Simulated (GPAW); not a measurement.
The Li K edge of atom 4 in LiMoO2 (R-3m), with 6 O at 2.05 Å (octahedral, site symmetry -3m), was computed in 2 ways: excited-electron core hole (neutral cell) and no core hole. Program and functional: GPAW, LDA, Gaussian full width 0.9 eV up to 4 eV, rising linearly to 3.5 eV at 25 eV; cells of 4 and 28 atoms (the run without a hole in the smaller).

Each run is counted from its own lowest empty level or Fermi level and scaled to a mean of 1 over its first 20 eV.

```tsv
E (eV)	run 1	run 2
-2.0	0.00	0.00
-1.5	0.00	0.00
-1.0	0.00	0.00
-0.5	0.00	0.01
0.0	0.02	0.03
0.5	0.03	0.05
1.0	0.03	0.06
1.5	0.03	0.14
2.0	0.05	0.59
2.5	0.18	1.23
3.0	0.40	1.08
3.5	0.43	0.46
4.0	0.18	0.18
4.5	0.05	0.35
5.0	0.05	1.16
5.5	0.10	2.26
6.0	0.20	2.91
6.5	0.29	3.05
7.0	0.33	3.03
7.5	0.33	3.17
8.0	0.41	3.00
8.5	0.65	2.26
9.0	1.04	1.46
9.5	1.39	1.01
10.0	1.52	0.87
10.5	1.52	0.86
11.0	1.53	0.90
11.5	1.62	0.99
12.0	1.78	1.11
12.5	1.98	1.15
13.0	2.09	1.06
13.5	2.07	0.88
14.0	2.05	0.69
14.5	2.15	0.52
15.0	2.34	0.40
15.5	2.45	0.33
16.0	2.34	0.29
16.5	2.01	0.28
17.0	1.58	0.27
17.5	1.20	0.28
18.0	0.94	0.29
18.5	0.78	0.31
19.0	0.71	0.34
19.5	0.68	0.36
20.0	0.68	0.36
20.5	0.68	0.35
21.0	0.67	0.33
21.5	0.65	0.31
22.0	0.62	0.30
22.5	0.57	0.29
23.0	0.53	0.28
23.5	0.49	0.28
24.0	0.45	0.29
24.5	0.42	0.29
25.0	0.40	0.31
25.5	0.39	0.33
26.0	0.39	0.35
26.5	0.39	0.38
27.0	0.40	0.41
27.5	0.41	0.43
28.0	0.43	0.45
28.5	0.44	0.46
29.0	0.46	0.46
29.5	0.47	0.46
30.0	0.48	0.45
30.5	0.48	0.44
31.0	0.48	0.42
31.5	0.48	0.39
32.0	0.47	0.37
```

Question: Which run is which?

Run 1: no core hole (area from −2 to 6 eV 0.8, main maxima 3.3 eV (0.47), 13.1 eV (2.09) and 15.5 eV (2.45)). Run 2: excited-electron core hole (neutral cell) (area from −2 to 6 eV 4.5, main maxima 2.7 eV (1.29), 7.6 eV (3.18), 12.4 eV (1.16) and 19.9 eV (0.36)). With each curve scaled to its own mean, the area from −2 to 6 eV with the hole is 4.5 against 0.8, and the centre of weight from −1 to 20 eV moves by -4.6 eV: the hole pulls the absorber's empty states down.

What the underlying runs cost (GPAW, LDA, LiMoO2, cutoff 500 eV), all on 4 MPI ranks of Arm Neoverse V2, shared host:

| run | atoms | k-mesh | spectrum's k-mesh | empty bands | core hole | wall time |
| --- | --- | --- | --- | --- | --- | --- |
| SCF | 4 | 10×10×10 | – | – | – | 62 s |
| core-level spectrum | 4 | 14×14×14 | 13×13×13 | 30 | – | 8.2 min |
| core-level spectrum | 28 | 4×4×4 | 5×5×5 | 186 | XCH | 22 min |

[Banner, clock and machine lines of the logs are left out without a mark of their own.]

[Logs are printed without paths, hosts, clocks, repeated set-up lines and the standing remarks that a program may print on its own settings, such as how far it seeks lower states.]

[Hosts, paths, dates, database ids (printed as entryN), source tags and the programs' standing remarks are cut or masked in the printed files.]

[Lists of maxima count a maximum above −3 eV only where it reaches 4 % of the highest in the window and stands out from its surroundings by 2 % of it (1.5 % where it reaches 55 %); shoulders and weaker maxima are passed over, and of the rest the first, up to two pre-edge ones and the few strongest are named.]
